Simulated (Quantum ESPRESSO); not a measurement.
# Cr2CdSe4: spin-resolved density of states, part 2 of 2

Wanted: the exchange-split electronic structure of Cr2CdSe4.

Quantum ESPRESSO 7.5; PBE with U = 3.5 eV on Cr d (ortho-atomic projectors); plane waves with GBRV 1.5 PBE potentials, no spin-orbit coupling.

So far: Starting point; The magnetic state.

## 3. Post-processing

Level of this step: PBE with U = 3.5 eV on Cr d (ortho-atomic projectors); plane waves with GBRV 1.5 PBE potentials, no spin-orbit coupling, projections on orthogonalised atomic orbitals (Quantum ESPRESSO).

Input file projwfc.in:

```
&PROJWFC
  prefix = 'pwscf'
  outdir = './tmp'
  filpdos = 'pdos'
  ngauss = 0
  degauss = 0.01
  DeltaE = 0.05
  Emin = -1.04
  Emax = 12.96
/
```

Started as:

```sh
OMP_NUM_THREADS=1 mpirun -n 4 projwfc.x -nk 4 -in projwfc.in > projwfc.out
```

What it wrote:

```text
[banner, memory and clock lines left out]
Program PROJWFC v.7.5 starts

     [... lines left out ...]
     IMPORTANT: XC functional enforced from input :
     Exchange-correlation= PBE
                           (   1   4   3   4   0   0   0)
     Any further DFT definition will be discarded
     Please, verify this is what you really want

     G-vector sticks info

     Check: negative core charge=   -0.000002

     negative rho (up, down):  2.259E-02 4.097E-02

     Gaussian broadening (read from input): ngauss,degauss=   0    0.010000

     Calling projwave ....

  Problem Sizes
  natomwfc =           90
  nbnd     =           92
  nkstot   =           32
  npwx     =         8972
  nkb      =          252

     Atomic states used for projection
     (read from pseudopotential files):

     state #   1: atom   1 (Cr ), wfc  1 (l=0 m= 1)
     state #   2: atom   1 (Cr ), wfc  2 (l=1 m= 1)
     state #   3: atom   1 (Cr ), wfc  2 (l=1 m= 2)
     state #   4: atom   1 (Cr ), wfc  2 (l=1 m= 3)
     state #   5: atom   1 (Cr ), wfc  3 (l=0 m= 1)
     state #   6: atom   1 (Cr ), wfc  4 (l=2 m= 1)
     state #   7: atom   1 (Cr ), wfc  4 (l=2 m= 2)
     state #   8: atom   1 (Cr ), wfc  4 (l=2 m= 3)
     state #   9: atom   1 (Cr ), wfc  4 (l=2 m= 4)
     state #  10: atom   1 (Cr ), wfc  4 (l=2 m= 5)
     state #  11: atom   2 (Cr ), wfc  1 (l=0 m= 1)
     state #  12: atom   2 (Cr ), wfc  2 (l=1 m= 1)
     state #  13: atom   2 (Cr ), wfc  2 (l=1 m= 2)
     state #  14: atom   2 (Cr ), wfc  2 (l=1 m= 3)
     state #  15: atom   2 (Cr ), wfc  3 (l=0 m= 1)
     state #  16: atom   2 (Cr ), wfc  4 (l=2 m= 1)
     state #  17: atom   2 (Cr ), wfc  4 (l=2 m= 2)
     state #  18: atom   2 (Cr ), wfc  4 (l=2 m= 3)
     state #  19: atom   2 (Cr ), wfc  4 (l=2 m= 4)
     state #  20: atom   2 (Cr ), wfc  4 (l=2 m= 5)
     state #  21: atom   3 (Cr ), wfc  1 (l=0 m= 1)
     state #  22: atom   3 (Cr ), wfc  2 (l=1 m= 1)
     state #  23: atom   3 (Cr ), wfc  2 (l=1 m= 2)
     state #  24: atom   3 (Cr ), wfc  2 (l=1 m= 3)
     state #  25: atom   3 (Cr ), wfc  3 (l=0 m= 1)
     state #  26: atom   3 (Cr ), wfc  4 (l=2 m= 1)
     state #  27: atom   3 (Cr ), wfc  4 (l=2 m= 2)
     state #  28: atom   3 (Cr ), wfc  4 (l=2 m= 3)
     state #  29: atom   3 (Cr ), wfc  4 (l=2 m= 4)
     state #  30: atom   3 (Cr ), wfc  4 (l=2 m= 5)
     state #  31: atom   4 (Cr ), wfc  1 (l=0 m= 1)
     state #  32: atom   4 (Cr ), wfc  2 (l=1 m= 1)
     state #  33: atom   4 (Cr ), wfc  2 (l=1 m= 2)
     state #  34: atom   4 (Cr ), wfc  2 (l=1 m= 3)
     state #  35: atom   4 (Cr ), wfc  3 (l=0 m= 1)
     state #  36: atom   4 (Cr ), wfc  4 (l=2 m= 1)
     state #  37: atom   4 (Cr ), wfc  4 (l=2 m= 2)
     state #  38: atom   4 (Cr ), wfc  4 (l=2 m= 3)
     state #  39: atom   4 (Cr ), wfc  4 (l=2 m= 4)
     state #  40: atom   4 (Cr ), wfc  4 (l=2 m= 5)
     state #  41: atom   5 (Cd ), wfc  1 (l=2 m= 1)
     state #  42: atom   5 (Cd ), wfc  1 (l=2 m= 2)
     state #  43: atom   5 (Cd ), wfc  1 (l=2 m= 3)
     state #  44: atom   5 (Cd ), wfc  1 (l=2 m= 4)
     state #  45: atom   5 (Cd ), wfc  1 (l=2 m= 5)
     state #  46: atom   5 (Cd ), wfc  2 (l=0 m= 1)
     state #  47: atom   5 (Cd ), wfc  3 (l=1 m= 1)
     state #  48: atom   5 (Cd ), wfc  3 (l=1 m= 2)
     state #  49: atom   5 (Cd ), wfc  3 (l=1 m= 3)
     state #  50: atom   6 (Cd ), wfc  1 (l=2 m= 1)
     state #  51: atom   6 (Cd ), wfc  1 (l=2 m= 2)
     state #  52: atom   6 (Cd ), wfc  1 (l=2 m= 3)
     state #  53: atom   6 (Cd ), wfc  1 (l=2 m= 4)
     state #  54: atom   6 (Cd ), wfc  1 (l=2 m= 5)
     state #  55: atom   6 (Cd ), wfc  2 (l=0 m= 1)
     state #  56: atom   6 (Cd ), wfc  3 (l=1 m= 1)
     state #  57: atom   6 (Cd ), wfc  3 (l=1 m= 2)
     state #  58: atom   6 (Cd ), wfc  3 (l=1 m= 3)
     state #  59: atom   7 (Se ), wfc  1 (l=0 m= 1)
     state #  60: atom   7 (Se ), wfc  2 (l=1 m= 1)
     state #  61: atom   7 (Se ), wfc  2 (l=1 m= 2)
     state #  62: atom   7 (Se ), wfc  2 (l=1 m= 3)
     state #  63: atom   8 (Se ), wfc  1 (l=0 m= 1)
     state #  64: atom   8 (Se ), wfc  2 (l=1 m= 1)
     state #  65: atom   8 (Se ), wfc  2 (l=1 m= 2)
     state #  66: atom   8 (Se ), wfc  2 (l=1 m= 3)
     state #  67: atom   9 (Se ), wfc  1 (l=0 m= 1)
     state #  68: atom   9 (Se ), wfc  2 (l=1 m= 1)
     state #  69: atom   9 (Se ), wfc  2 (l=1 m= 2)
     state #  70: atom   9 (Se ), wfc  2 (l=1 m= 3)
     state #  71: atom  10 (Se ), wfc  1 (l=0 m= 1)
     state #  72: atom  10 (Se ), wfc  2 (l=1 m= 1)
     state #  73: atom  10 (Se ), wfc  2 (l=1 m= 2)
     state #  74: atom  10 (Se ), wfc  2 (l=1 m= 3)
     state #  75: atom  11 (Se ), wfc  1 (l=0 m= 1)
     state #  76: atom  11 (Se ), wfc  2 (l=1 m= 1)
     state #  77: atom  11 (Se ), wfc  2 (l=1 m= 2)
     state #  78: atom  11 (Se ), wfc  2 (l=1 m= 3)
     state #  79: atom  12 (Se ), wfc  1 (l=0 m= 1)
     state #  80: atom  12 (Se ), wfc  2 (l=1 m= 1)
     state #  81: atom  12 (Se ), wfc  2 (l=1 m= 2)
     state #  82: atom  12 (Se ), wfc  2 (l=1 m= 3)
     state #  83: atom  13 (Se ), wfc  1 (l=0 m= 1)
     state #  84: atom  13 (Se ), wfc  2 (l=1 m= 1)
     state #  85: atom  13 (Se ), wfc  2 (l=1 m= 2)
     state #  86: atom  13 (Se ), wfc  2 (l=1 m= 3)
     state #  87: atom  14 (Se ), wfc  1 (l=0 m= 1)
     state #  88: atom  14 (Se ), wfc  2 (l=1 m= 1)
     state #  89: atom  14 (Se ), wfc  2 (l=1 m= 2)
     state #  90: atom  14 (Se ), wfc  2 (l=1 m= 3)

 [... projections of the bands left out ...]

Lowdin Charges:

     Atom #   1: total charge =  12.9449, s =  2.5361, p =  5.9972, d =  4.4116,
                 spin up      =   8.2507, s =  1.3021,
                 spin up      =   8.2507, p =  2.9989, pz=  0.9996, px=  0.9996, py=  0.9996,
                 spin up      =   8.2507, d =  3.9497, dz2=  0.5095, dxz=  0.9769, dyz=  0.9769, dx2-y2=  0.5095, dxy=  0.9769,
                 spin down    =   4.6942, s =  1.2340,
                 spin down    =   4.6942, p =  2.9983, pz=  0.9994, px=  0.9994, py=  0.9994,
                 spin down    =   4.6942, d =  0.4619, dz2=  0.1860, dxz=  0.0299, dyz=  0.0299, dx2-y2=  0.1860, dxy=  0.0299,
                 polarization =   3.5565, s =  0.0682, p =  0.0006, d =  3.4878,
     Atom #   2: total charge =  12.9449, s =  2.5361, p =  5.9972, d =  4.4116,
                 spin up      =   8.2507, s =  1.3021,
                 spin up      =   8.2507, p =  2.9989, pz=  0.9996, px=  0.9996, py=  0.9996,
                 spin up      =   8.2507, d =  3.9497, dz2=  0.5095, dxz=  0.9769, dyz=  0.9769, dx2-y2=  0.5095, dxy=  0.9769,
                 spin down    =   4.6942, s =  1.2340,
                 spin down    =   4.6942, p =  2.9983, pz=  0.9994, px=  0.9994, py=  0.9994,
                 spin down    =   4.6942, d =  0.4619, dz2=  0.1860, dxz=  0.0299, dyz=  0.0299, dx2-y2=  0.1860, dxy=  0.0299,
                 polarization =   3.5565, s =  0.0682, p =  0.0006, d =  3.4878,
     Atom #   3: total charge =  12.9449, s =  2.5361, p =  5.9972, d =  4.4116,
                 spin up      =   8.2507, s =  1.3021,
                 spin up      =   8.2507, p =  2.9989, pz=  0.9996, px=  0.9996, py=  0.9996,
                 spin up      =   8.2507, d =  3.9497, dz2=  0.5095, dxz=  0.9769, dyz=  0.9769, dx2-y2=  0.5095, dxy=  0.9769,
                 spin down    =   4.6942, s =  1.2340,
                 spin down    =   4.6942, p =  2.9983, pz=  0.9994, px=  0.9994, py=  0.9994,
                 spin down    =   4.6942, d =  0.4619, dz2=  0.1860, dxz=  0.0299, dyz=  0.0299, dx2-y2=  0.1860, dxy=  0.0299,
                 polarization =   3.5565, s =  0.0682, p =  0.0006, d =  3.4878,
     Atom #   4: total charge =  12.9449, s =  2.5361, p =  5.9972, d =  4.4116,
                 spin up      =   8.2507, s =  1.3021,
                 spin up      =   8.2507, p =  2.9989, pz=  0.9996, px=  0.9996, py=  0.9996,
                 spin up      =   8.2507, d =  3.9497, dz2=  0.5095, dxz=  0.9769, dyz=  0.9769, dx2-y2=  0.5095, dxy=  0.9769,
                 spin down    =   4.6942, s =  1.2340,
                 spin down    =   4.6942, p =  2.9983, pz=  0.9994, px=  0.9994, py=  0.9994,
                 spin down    =   4.6942, d =  0.4619, dz2=  0.1860, dxz=  0.0299, dyz=  0.0299, dx2-y2=  0.1860, dxy=  0.0299,
                 polarization =   3.5565, s =  0.0682, p =  0.0006, d =  3.4878,
     Atom #   5: total charge =  12.0201, s =  0.7639, p =  1.3092, d =  9.9470,
                 spin up      =   6.0060, s =  0.3868,
                 spin up      =   6.0060, p =  0.6494, pz=  0.2165, px=  0.2165, py=  0.2165,
                 spin up      =   6.0060, d =  4.9699, dz2=  0.9965, dxz=  0.9923, dyz=  0.9923, dx2-y2=  0.9965, dxy=  0.9923,
                 spin down    =   6.0141, s =  0.3771,
                 spin down    =   6.0141, p =  0.6599, pz=  0.2200, px=  0.2200, py=  0.2200,
                 spin down    =   6.0141, d =  4.9771, dz2=  0.9975, dxz=  0.9940, dyz=  0.9940, dx2-y2=  0.9975, dxy=  0.9940,
                 polarization =  -0.0081, s =  0.0097, p = -0.0105, d = -0.0072,
     Atom #   6: total charge =  12.0201, s =  0.7639, p =  1.3092, d =  9.9470,
                 spin up      =   6.0060, s =  0.3868,
                 spin up      =   6.0060, p =  0.6494, pz=  0.2165, px=  0.2165, py=  0.2165,
                 spin up      =   6.0060, d =  4.9699, dz2=  0.9965, dxz=  0.9923, dyz=  0.9923, dx2-y2=  0.9965, dxy=  0.9923,
                 spin down    =   6.0141, s =  0.3771,
                 spin down    =   6.0141, p =  0.6599, pz=  0.2200, px=  0.2200, py=  0.2200,
                 spin down    =   6.0141, d =  4.9771, dz2=  0.9975, dxz=  0.9940, dyz=  0.9940, dx2-y2=  0.9975, dxy=  0.9940,
                 polarization =  -0.0081, s =  0.0097, p = -0.0105, d = -0.0072,
     Atom #   7: total charge =   6.4333, s =  1.7742, p =  4.6591, d =  0.0000,
                 spin up      =   3.0642, s =  0.8833,
                 spin up      =   3.0642, p =  2.1809, pz=  0.7270, px=  0.7270, py=  0.7270,
                 spin up      =   3.0642, d =  0.0000, dz2=  0.0000, dxz=  0.0000, dyz=  0.0000, dx2-y2=  0.0000, dxy=  0.0000,
                 spin down    =   3.3690, s =  0.8909,
                 spin down    =   3.3690, p =  2.4781, pz=  0.8260, px=  0.8260, py=  0.8260,
                 spin down    =   3.3690, d =  0.0000, dz2=  0.0000, dxz=  0.0000, dyz=  0.0000, dx2-y2=  0.0000, dxy=  0.0000,
                 polarization =  -0.3048, s = -0.0076, p = -0.2972, d =  0.0000,
     Atom #   8: total charge =   6.4333, s =  1.7742, p =  4.6591, d =  0.0000,
                 spin up      =   3.0642, s =  0.8833,
                 spin up      =   3.0642, p =  2.1809, pz=  0.7270, px=  0.7270, py=  0.7270,
                 spin up      =   3.0642, d =  0.0000, dz2=  0.0000, dxz=  0.0000, dyz=  0.0000, dx2-y2=  0.0000, dxy=  0.0000,
                 spin down    =   3.3690, s =  0.8909,
                 spin down    =   3.3690, p =  2.4781, pz=  0.8260, px=  0.8260, py=  0.8260,
                 spin down    =   3.3690, d =  0.0000, dz2=  0.0000, dxz=  0.0000, dyz=  0.0000, dx2-y2=  0.0000, dxy=  0.0000,
                 polarization =  -0.3048, s = -0.0076, p =
```

The job ended after 4.4 s (4 MPI ranks of Intel Xeon 6975P-C (Granite Rapids), shared host; peak memory 0.74 GiB).

The density of states has structure finer than the step of the table below, so its rows give means over 0.5 eV, whole bins alone (the curve runs from -9.00 to 5.05 eV). Peaks (eV: height): up -8.45: 35.9, -4.35: 10.8, -2.85: 15.9, 1.05: 5.94; down -8.45: 36.1, -2.05: 9.66, 3.85: 14.3; Cr1 d up -4.35: 1.2, -2.85: 2.77, 1.00: 0.716; Cr1 d down -2.10: 0.372, 3.30: 2.84, 3.90: 2.77; Cd5 p up -2.15: 0.148, 0.95: 0.158, 3.45: 0.216, 4.00: 0.299.

Gaussian broadening of 0.136 eV on the SCF mesh. Table of density of states by energy, zero at the Fermi level; means over each step; 7 of 8 lines; values in states/eV/cell:

```tsv
energy (eV)	up	down	Cr1 d up	Cr1 d down	Cd5 p up	Cd5 p down	Se7 p up
-8.5	19.3	19.4	0.0136	0.00570	0.0132	0.0133	0.0849
-8.0	0.473	0.406	2.5e-4	1.2e-4	2.1e-4	1.7e-4	0.00133
-7.5	0	0	0	0	0	0	0
-7.0	0.00802	0	3.6e-4	0	1.9e-5	0	6.1e-4
-6.5	0.294	0.0215	0.0141	1.4e-4	0.00293	7.3e-5	0.0214
-6.0	0.989	0.389	0.0516	0.00257	0.0172	0.00413	0.0710
-5.5	3.81	1.61	0.190	0.00874	0.0509	0.0177	0.280
-5.0	4.45	3.07	0.318	0.0191	0.0754	0.0558	0.293
-4.5	7.15	3.68	0.768	0.0227	0.0677	0.108	0.436
-4.0	6.70	5.35	0.761	0.0442	0.0384	0.115	0.371
-3.5	9.34	3.95	1.48	0.0433	0.0381	0.0678	0.360
-3.0	12.8	5.36	2.06	0.0971	0.116	0.0914	0.460
-2.5	9.22	6.41	1.20	0.174	0.108	0.149	0.460
-2.0	7.02	8.51	0.603	0.299	0.133	0.0750	0.497
-1.5	5.06	6.19	0.221	0.123	0.113	0.117	0.459
-1.0	2.80	2.46	0.0990	0.0296	0.0573	0.0556	0.270
-0.5	2.14	1.00	0.0397	0.00737	0.0347	0.0180	0.227
0.0	0.335	0.00741	0.0270	2.1e-5	0.00602	1.1e-4	0.0224
0.5	3.03	0.00442	0.419	3.4e-4	0.0785	0	0.0951
1.0	5.35	0.0914	0.648	0.00781	0.138	0.00102	0.255
1.5	5.43	0.359	0.586	0.0351	0.0500	0.00797	0.340
2.0	2.04	1.44	0.202	0.170	0.00316	0.0403	0.147
2.5	0.199	5.59	0.00274	0.914	0.00519	0.132	0.00611
3.0	0.601	10.3	0.00625	1.97	0.0362	0.295	0.0199
3.5	1.68	12.6	0.0126	2.48	0.158	0.211	0.0521
4.0	2.51	10.5	0.0158	2.00	0.243	0.183	0.0821
4.5	1.65	3.60	0.00685	0.346	0.276	0.232	0.0378
```

## 4. Summary of results

| Quantity | Value |
| --- | --- |
| state | ferromagnetic |
| largest moment in a sphere | 3.15 μB |

What this shows: Distinct peaks of the density of states (up) stand at -8.45, -4.35, -2.85 and 1.05 eV; the one at -8.45 eV is strongest. These are Kohn–Sham states without spin–orbit coupling, on the mesh of the self-consistent run. Energies are free energies at an electronic temperature of 1160 K, which lowers moments and differences where the moments are itinerant.

[Logs and program files are shortened in this print: banners, set-up blocks, solver, clock and traceback lines can be left out without a mark of their own.]

[Logs are printed without paths, hosts, clocks, repeated set-up lines and the standing remarks that a program may print on its own settings, such as how far it seeks lower states.]

[Hosts, paths, dates, database ids (printed as entryN), source tags and the programs' standing remarks are cut or masked in the printed files.]

[Where a cell is said to come from a database of computed structures, the database is the Materials Project.]
